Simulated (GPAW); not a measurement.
## Mg2Si (Fm-3m): G0W0 on several meshes in GPAW

Aim: the GW shift of Mg2Si (Fm-3m) against the k mesh.

Program: GPAW 26.7.0. Level of theory: PBE and many-body steps on it, plane waves. Results are calculated unless marked as measured.

## Step 1: Starting point

The structure is cubic, space group Fm-3m (No. 225). Conventional cell: a = 6.350 Å, b = 6.350 Å, c = 6.350 Å, α = 90.00°, β = 90.00°, γ = 90.00°. Nearest to Mg lie 4 Si at 2.75 Å. Nearest to Si lie 8 Mg at 2.75 Å. Farther neighbours are not listed.

As a file:

```cif
data_structure
_symmetry_space_group_name_H-M 'P 1'
_symmetry_Int_Tables_number 1
_cell_length_a 4.4901
_cell_length_b 4.4901
_cell_length_c 4.4901
_cell_angle_alpha 60.000
_cell_angle_beta 60.000
_cell_angle_gamma 60.000
_cell_volume 64.01
loop_
_atom_site_label
_atom_site_type_symbol
_atom_site_fract_x
_atom_site_fract_y
_atom_site_fract_z
_atom_site_occupancy
Mg1 Mg 0.25000 0.25000 0.25000 1
Mg2 Mg 0.75000 0.75000 0.75000 1
Si3 Si 0.00000 0.00000 0.00000 1
```

The cell and positions come from the Crystallography Open Database and are kept as given unless a step says otherwise.

## Step 2: Empty states on the mesh, 4×4×4 mesh, 765 bands

This step: GPAW 26.7.0; DFT, PBE, plane waves, PAW.

The sums over transitions need many empty states on a uniform mesh; this step solves for them.

run.py reads:

```python
import json
import numpy as np
from gpaw.mpi import world
from gpaw import GPAW

calc = GPAW('gs.gpw').fixed_density(kpts={'size': (4, 4, 4), 'gamma': True},
    parallel={'domain': 1, 'band': 1},
    txt='nscf.txt')
calc.diagonalize_full_hamiltonian(nbands=765)
calc.write('full.gpw', mode='all')
res = {}
kpts = calc.get_ibz_k_points()
res['kpts'] = kpts
res['eigenvalues'] = [calc.get_eigenvalues(kpt=k) for k in range(len(kpts))]
res['n_electrons'] = calc.get_number_of_electrons()

if world.rank == 0:
    with open('result.json', 'w') as f:
        json.dump(res, f, default=lambda x: x.tolist())
```

Launch:

```bash
$ mpirun -n 8 gpaw python run.py
```

Numbers of over 12 decimals in the logs are rounded to 6 here.

What it wrote:

```text
Diagonalizing LCAO Hamiltonian
Converting LCAO to pw mode
convergence criteria:
- Maximum integral of absolute [eigenst]ate change: 4e-08 eV^2 / valence electron
maximum number of iterations: 100

SCF iterations
|iter     |     time |      energy | eigst |  dens |
|iter:   1|  |             | +0.91 |       |
|iter:   2|  |             | -1.02 |       |
|iter:   3|  |             | -2.07 |       |
|iter:   4|  |             | -3.40 |       |
|iter:   5|  |             | -4.28 |       |
|iter:   6|  |             | -5.48 |       |
|iter:   7|  |             | -6.32 |       |
|iter:   8|  |             | -7.47c|       |
SCF steps: 8
  __  _  _
 | _ |_)|_||  |
 |__||  | ||/\| - 26.7.0

Input parameters:
  mode=PW(ecut=450.000000),
  convergence={'density': 1e-06, 'bands': -3},
  gpts=array([24, 24, 24]),
  kpts=MonkhorstPack(size=(4, 4, 4), gamma=True),
  maxiter=100,
  nbands=19,
  occupations=Occupations(name='fermi-dirac', width=0.001, fixmagmom=False),
  parallel={'domain': 1, 'band': 1},
  xc=XC(name='PBE')
Matrix size: 1411x1411
# Writing to full.gpw (mode='all')
  [... matrices ...]

timing:  # [seconds]
  Total: 3.644  # ━━━━━━━━━━━━━━━━━━━━━━━━━━━━━━━━━━━━━━━━━━━━━━━━━━━━━━━━━━━
```

The job ended after 9.2 s (8 MPI ranks of Intel Xeon Platinum 8259CL at 2.50GHz (Skylake/Cascade Lake), shared host; peak memory 2.4 GiB).

Numbers from this step:

```yaml
gap: 0.2040 eV
k_of_the_valence_top: 0, 0, 0
k_of_the_conduction_bottom: 0.5, 0.5, 0
least_direct_gap: 1.883 eV
k_points_computed: 8
lowest_point_of_the_top_converged_band_above_the_valence_top: 289.1698 eV
```

On this mesh the gap is 0.204 eV.

## Step 3: 4×4×4

G0W0 replaces the xc potential by the self-energy, built once from these orbitals. Only a window of levels is corrected, while the sums run over the empty bands that the input names.

This step: G0W0 on PBE, plane waves, PAW.

run.py reads:

```python
import json
import numpy as np
from gpaw.mpi import world
from gpaw.response.g0w0 import G0W0

gw = G0W0('full.gpw',
    filename='gw',
    kpts=[0, 5],
    bands=(10, 14),
    ecut=90,
    nbands=124,
    integrate_gamma='WS',
    ppa=True)
gw.calculate()
res = {mode: {k: v for k, v in r.items() if k != 'sigma_eskwn'}
       for mode, r in gw.all_results.items()}

if world.rank == 0:
    with open('result.json', 'w') as f:
        json.dump(res, f, default=lambda x: x.tolist())
```

Launch:

```bash
$ mpirun -n 8 gpaw python run.py
```

What it wrote:

```text
Using integrator: PointIntegrator
FrequencyGridDescriptor(from 0.000+0.000j to 0.000+27.211j eV, 2 points)
Nonperiodic BCs:  [False False False]
Using integrator: PointIntegrator
FrequencyGridDescriptor(from 0.000+0.000j to 0.000+27.211j eV, 2 points)
Nonperiodic BCs:  [False False False]
  ___  _ _ _
 |   || | | |
 | | || | | |
 |__ ||_____|
 |___|

BZ k-points: Symmetries present (total): 48

  [... matrices ...]
64 k-points: 4 x 4 x 4 Monkhorst-Pack grid + [1/8,1/8,1/8]
8 k-points in the irreducible part of the Brillouin zone
       k-points in crystal coordinates                weights
   0:     0.00000000    0.00000000    0.00000000          1/64
   1:     0.25000000    0.25000000    0.00000000          6/64
   2:     0.25000000    0.25000000    0.25000000          8/64
   3:     0.50000000    0.25000000   -0.25000000          6/64
   4:     0.50000000    0.25000000    0.25000000         12/64
   5:     0.50000000    0.50000000    0.00000000          3/64
   6:     0.50000000    0.50000000    0.25000000         24/64
   7:     0.50000000    0.50000000    0.50000000          4/64

Distributing spins, k-points and bands (1 x 2 x 4) over 8 processes
Number of blocks: 1

Quasi particle states:
k-points (IBZ indices): [0, 5]
Band range: (10, 14)
  [... matrices ...]
Computational parameters:
Plane wave cut-off: 90 eV
Number of bands: 124
Coulomb cutoff: None
Broadening: 0.1 eV

fxc modes: GW
Kernel: RPA
Using Godby-Needs plasmon-pole approximation:
  Fitting energy: i*E0, E0 = 1.000 Hartree
Summing all q:

Calculating screened Coulomb potential
No Coulomb truncation
FrequencyGridDescriptor(from 0.000+0.000j to 0.000+27.211j eV, 2 points)
Removing empty qpoint cache files...

Calculating chi0 body with:
    Ground state adapter containing:
    Number of spins: 1
    Number of kpoints: 64
    Number of irreducible kpoints: 8
    Number of completely occupied states: 12
    Number of partially occupied states: 12
    Occupied states memory: 2.53125 M / cpu

    Linear response parametrization:
    q_c: [0.0, 0.0, 0.0]
    Number of frequency points: 2
    Planewave cutoff: 90.0
    Number of bands: 124
    Number of planewaves: 137
    Broadening (eta): 1e-06
    comm.size: 8
    kncomm.size: 8
    blockcomm.size: 1

    Memory estimate of potentially large arrays:
        chi0_wGG: 0.572784 M / cpu
Integrating chi0 body.

Symmetries of q_c:
    Direct symmetries (Uq -> q): 48
    Indirect symmetries (TUq -> q): 0
In total 48 allowed symmetries.

  [... matrices ...]
8 groups of equivalent kpoints. 87.5% reduction.

Integral kind: response function
Integrating chi0 head and wings.

Symmetries of q_c:
    Direct symmetries (Uq -> q): 48
    Indirect symmetries (TUq -> q): 0
In total 48 allowed symmetries.

  [... matrices ...]
8 groups of equivalent kpoints. 87.5% reduction.

Integral kind: response function wings

Calculating chi0 body with:
    Ground state adapter containing:
    Number of spins: 1
    Number of kpoints: 64
    Number of irreducible kpoints: 8
    Number of completely occupied states: 12
    Number of partially occupied states: 12
    Occupied states memory: 2.53125 M / cpu

    Linear response parametrization:
[... the further q-points ...]

Results:
f:      Occupation numbers
eps:     KS-eigenvalues [eV]
vxc:     KS vxc [eV]
exx:     Exact exchange [eV]
sigma:   Self-energies [eV]
dsigma:  Self-energy derivatives
Z:       Renormalization factors
qp:      QP-energies [eV]

k-point 0 (0): (0.000, 0.000, 0.000)                GW
band       f     eps     vxc     exx   sigma  dsigma       Z      qp
                                                                   GW
  10   1.000   4.109 -11.334 -12.532   0.606  -0.321   0.757   3.661
  11   1.000   4.109 -11.334 -12.532   0.606  -0.321   0.757   3.661
  12   0.000   5.991 -11.117  -7.024  -4.009  -0.277   0.783   6.057
  13   0.000   6.677  -9.855  -5.880  -3.905  -0.302   0.768   6.731

k-point 1 (5): (0.500, 0.500, 0.000)                GW
band       f     eps     vxc     exx   sigma  dsigma       Z      qp
                                                                   GW
  10   1.000   2.166 -10.687 -12.832   1.410  -0.341   0.746   1.619
  11   1.000   2.166 -10.687 -12.832   1.410  -0.341   0.746   1.619
  12   0.000   4.313  -8.128  -4.841  -3.438  -0.284   0.779   4.196
  13   0.000   4.524  -9.799  -6.324  -3.425  -0.295   0.772   4.562
```

It took 33 s on 8 MPI ranks; peak memory 2.5 GiB; 4.4 min of CPU time.

This step gave:

- G0W0 gap on the points computed: 0.5350 eV
- least direct G0W0 gap on the computed points: 2.397 eV
- Z at the valence top: 0.7570
- Z at the conduction bottom: 0.7788
- starting gap on the mesh: 0.2040 eV
- k of the valence top: 0, 0, 0
- k of the conduction bottom: 0.5, 0.5, 0

The gap on the mesh goes from 0.20 eV to 0.54 eV, a correction of +0.33 eV.

## Step 4: Empty states on the mesh, 6×6×6 mesh, 134 bands

This step: DFT, PBE, plane waves, PAW.

run.py reads:

```python
import json
import numpy as np
from gpaw.mpi import world
from gpaw import GPAW

calc = GPAW('gs.gpw').fixed_density(kpts={'size': (6, 6, 6), 'gamma': True},
    parallel={'domain': 1, 'band': 1},
    txt='nscf.txt')
calc.diagonalize_full_hamiltonian(nbands=134)
calc.write('full.gpw', mode='all')
res = {}
kpts = calc.get_ibz_k_points()
res['kpts'] = kpts
res['eigenvalues'] = [calc.get_eigenvalues(kpt=k) for k in range(len(kpts))]
res['n_electrons'] = calc.get_number_of_electrons()

if world.rank == 0:
    with open('result.json', 'w') as f:
        json.dump(res, f, default=lambda x: x.tolist())
```

Launch:

```bash
$ mpirun -n 8 gpaw python run.py
```

What it wrote:

```text
Diagonalizing LCAO Hamiltonian
Converting LCAO to pw mode
convergence criteria:
- Maximum integral of absolute [eigenst]ate change: 4e-08 eV^2 / valence electron
maximum number of iterations: 100

SCF iterations
|iter     |     time |      energy | eigst |  dens |
|iter:   1|  |             | +0.93 |       |
|iter:   2|  |             | -1.02 |       |
|iter:   3|  |             | -1.94 |       |
[...]
|iter:   7|  |             | -5.65 |       |
|iter:   8|  |             | -6.96 |       |
|iter:   9|  |             | -7.61c|       |
SCF steps: 9
  __  _  _
 | _ |_)|_||  |
 |__||  | ||/\| - 26.7.0

Input parameters:
  mode=PW(ecut=450.000000),
  convergence={'density': 1e-06, 'bands': -3},
  gpts=array([24, 24, 24]),
  kpts=MonkhorstPack(size=(6, 6, 6), gamma=True),
  maxiter=100,
  nbands=19,
  occupations=Occupations(name='fermi-dirac', width=0.001, fixmagmom=False),
  parallel={'domain': 1, 'band': 1},
  xc=XC(name='PBE')
Matrix size: 1411x1411
# Writing to full.gpw (mode='all')
  [... matrices ...]

timing:  # [seconds]
  Total: 5.500  # ━━━━━━━━━━━━━━━━━━━━━━━━━━━━━━━━━━━━━━━━━━━━━━━━━━━━━━━━━━━
```

Wall time 12 s (8 MPI ranks); peak memory 2.5 GiB; 93 s of CPU time.

This step gave:

| Quantity | Value |
| --- | --- |
| gap | 0.2040 eV |
| k of the valence top | 0, 0, 0 |
| k of the conduction bottom | 0.5, 0.5, 0 |
| least direct gap | 1.883 eV |
| k points computed | 16 |
| lowest point of the top converged band, above the valence top | 78.5296 eV |

On this mesh the gap is 0.204 eV.

## Step 5: 6×6×6

This step: G0W0 on PBE, plane waves, PAW.

run.py reads:

```python
import json
import numpy as np
from gpaw.mpi import world
from gpaw.response.g0w0 import G0W0

gw = G0W0('full.gpw',
    filename='gw',
    kpts=[0, 12],
    bands=(10, 14),
    ecut=90,
    nbands=124,
    integrate_gamma='WS',
    ppa=True)
gw.calculate()
res = {mode: {k: v for k, v in r.items() if k != 'sigma_eskwn'}
       for mode, r in gw.all_results.items()}

if world.rank == 0:
    with open('result.json', 'w') as f:
        json.dump(res, f, default=lambda x: x.tolist())
```

Launch:

```bash
$ mpirun -n 8 gpaw python run.py
```

What it wrote:

```text
Using integrator: PointIntegrator
FrequencyGridDescriptor(from 0.000+0.000j to 0.000+27.211j eV, 2 points)
Nonperiodic BCs:  [False False False]
Using integrator: PointIntegrator
FrequencyGridDescriptor(from 0.000+0.000j to 0.000+27.211j eV, 2 points)
Nonperiodic BCs:  [False False False]
  ___  _ _ _
 |   || | | |
 | | || | | |
 |__ ||_____|
 |___|

BZ k-points: Symmetries present (total): 48

  [... matrices ...]
216 k-points: 6 x 6 x 6 Monkhorst-Pack grid + [1/12,1/12,1/12]
16 k-points in the irreducible part of the Brillouin zone
       k-points in crystal coordinates                weights
   0:     0.00000000    0.00000000    0.00000000          1/216
   1:     0.16666667    0.16666667    0.00000000          6/216
   2:     0.16666667    0.16666667    0.16666667          8/216
[...]
9:     0.50000000    0.33333333   -0.16666667         12/216
          ...
  15:     0.50000000    0.50000000    0.50000000          4/216

Distributing spins, k-points and bands (1 x 2 x 4) over 8 processes
Number of blocks: 1

Quasi particle states:
k-points (IBZ indices): [0, 12]
Band range: (10, 14)
  [... matrices ...]
Computational parameters:
Plane wave cut-off: 90 eV
Number of bands: 124
Coulomb cutoff: None
Broadening: 0.1 eV

fxc modes: GW
Kernel: RPA
Using Godby-Needs plasmon-pole approximation:
  Fitting energy: i*E0, E0 = 1.000 Hartree
Summing all q:

Calculating screened Coulomb potential
No Coulomb truncation
FrequencyGridDescriptor(from 0.000+0.000j to 0.000+27.211j eV, 2 points)
Removing empty qpoint cache files...

Calculating chi0 body with:
    Ground state adapter containing:
    Number of spins: 1
    Number of kpoints: 216
    Number of irreducible kpoints: 16
    Number of completely occupied states: 12
[...]
Number of frequency points: 2
    Planewave cutoff: 90.0
    Number of bands: 124
    Number of planewaves: 137
    Broadening (eta): 1e-06
    comm.size: 8
    kncomm.size: 8
    blockcomm.size: 1

    Memory estimate of potentially large arrays:
        chi0_wGG: 0.572784 M / cpu
Integrating chi0 body.

Symmetries of q_c:
    Direct symmetries (Uq -> q): 48
    Indirect symmetries (TUq -> q): 0
In total 48 allowed symmetries.

  [... matrices ...]
16 groups of equivalent kpoints. 92.592593% reduction.

Integral kind: response function
Integrating chi0 head and wings.

Symmetries of q_c:
    Direct symmetries (Uq -> q): 48
    Indirect symmetries (TUq -> q): 0
In total 48 allowed symmetries.

  [... matrices ...]
16 groups of equivalent kpoints. 92.592593% reduction.

Integral kind: response function wings

Calculating chi0 body with:
    Ground state adapter containing:
    Number of spins: 1
    Number of kpoints: 216
    Number of irreducible kpoints: 16
    Number of completely occupied states: 12
    Number of partially occupied states: 12
[... the further q-points ...]

Results:
f:      Occupation numbers
eps:     KS-eigenvalues [eV]
vxc:     KS vxc [eV]
exx:     Exact exchange [eV]
sigma:   Self-energies [eV]
dsigma:  Self-energy derivatives
Z:       Renormalization factors
qp:      QP-energies [eV]

k-point 0 (0): (0.000, 0.000, 0.000)                GW
band       f     eps     vxc     exx   sigma  dsigma       Z      qp
                                                                   GW
  10   1.000   4.109 -11.334 -12.310   0.432  -0.327   0.754   3.698
  11   1.000   4.109 -11.334 -12.310   0.432  -0.327   0.754   3.698
  12   0.000   5.991 -11.117  -7.223  -3.840  -0.308   0.764   6.032
[...]
k-point 1 (12): (0.500, 0.500, 0.000)                GW
band       f     eps     vxc     exx   sigma  dsigma       Z      qp
                                                                   GW
[...]
12   0.000   4.313  -8.128  -4.989  -3.325  -0.290   0.775   4.169
  13   0.000   4.524  -9.799  -6.480  -3.300  -0.300   0.769   4.538
```

The job ended after 2.1 min (8 MPI ranks; peak memory 2.6 GiB; 17 min of CPU time).

This step gave:

```
G0W0 gap on the points computed              : 0.4708 eV
least direct G0W0 gap on the computed points : 2.334 eV
Z at the valence top                         : 0.7538
Z at the conduction bottom                   : 0.7753
starting gap on the mesh                     : 0.2040 eV
k of the valence top                         : 0, 0, 0
k of the conduction bottom                   : 0.5, 0.5, 0
```

Against G0W0 in GPAW (4×4×4 mesh, 124 bands, screening to 90 eV, Godby-Needs plasmon pole), the gap moves by −0.064 eV.

## Step 6: The runs together

Times are wall times on 8 MPI ranks of Intel Xeon Platinum 8259CL at 2.50GHz (Skylake/Cascade Lake), shared host, good to a factor of about two.

```
  run   mesh  bands  screening cutoff (eV)  DFT gap (eV)  gap on the mesh (eV)  direct (eV)     time
4×4×4  4×4×4    124                     90         0.204                 0.535        2.397     33 s
6×6×6  6×6×6    124                     90         0.204                 0.471        2.334  2.1 min
```

## Step 7: Results

- 4×4×4: 0.535 eV
- 6×6×6: 0.471 eV
- known limits: not at the basis limit; coarse k mesh

What this shows: 6×6×6: −0.064 eV against 4×4×4. Bands and cutoff are finite, so the gap is not at the basis limit. The miss can reach some tenths of an eV and take either sign; the mesh is an error of its own. These stock PAW sets were not made for GW. In the G0W0 runs levels were corrected at 2 k points alone, so a gap called «on the mesh» is the least over those, and an edge elsewhere would be missed. The 4×4×4 mesh is coarse for this cell, which bears on the long-range parts of exchange and screening.

[Paths, hosts, dates, memory and timing lines, banners, echoed tables and standing remarks are left out of the program output.]

[Logs are printed without paths, hosts, clocks, repeated set-up lines and the standing remarks that a program may print on its own settings, such as how far it seeks lower states.]

[Runs of the session that timed out or met a known fault of the program may be left out.]

[Hosts, paths, dates, database ids (printed as entryN), source tags and the programs' standing remarks are cut or masked in the printed files.]
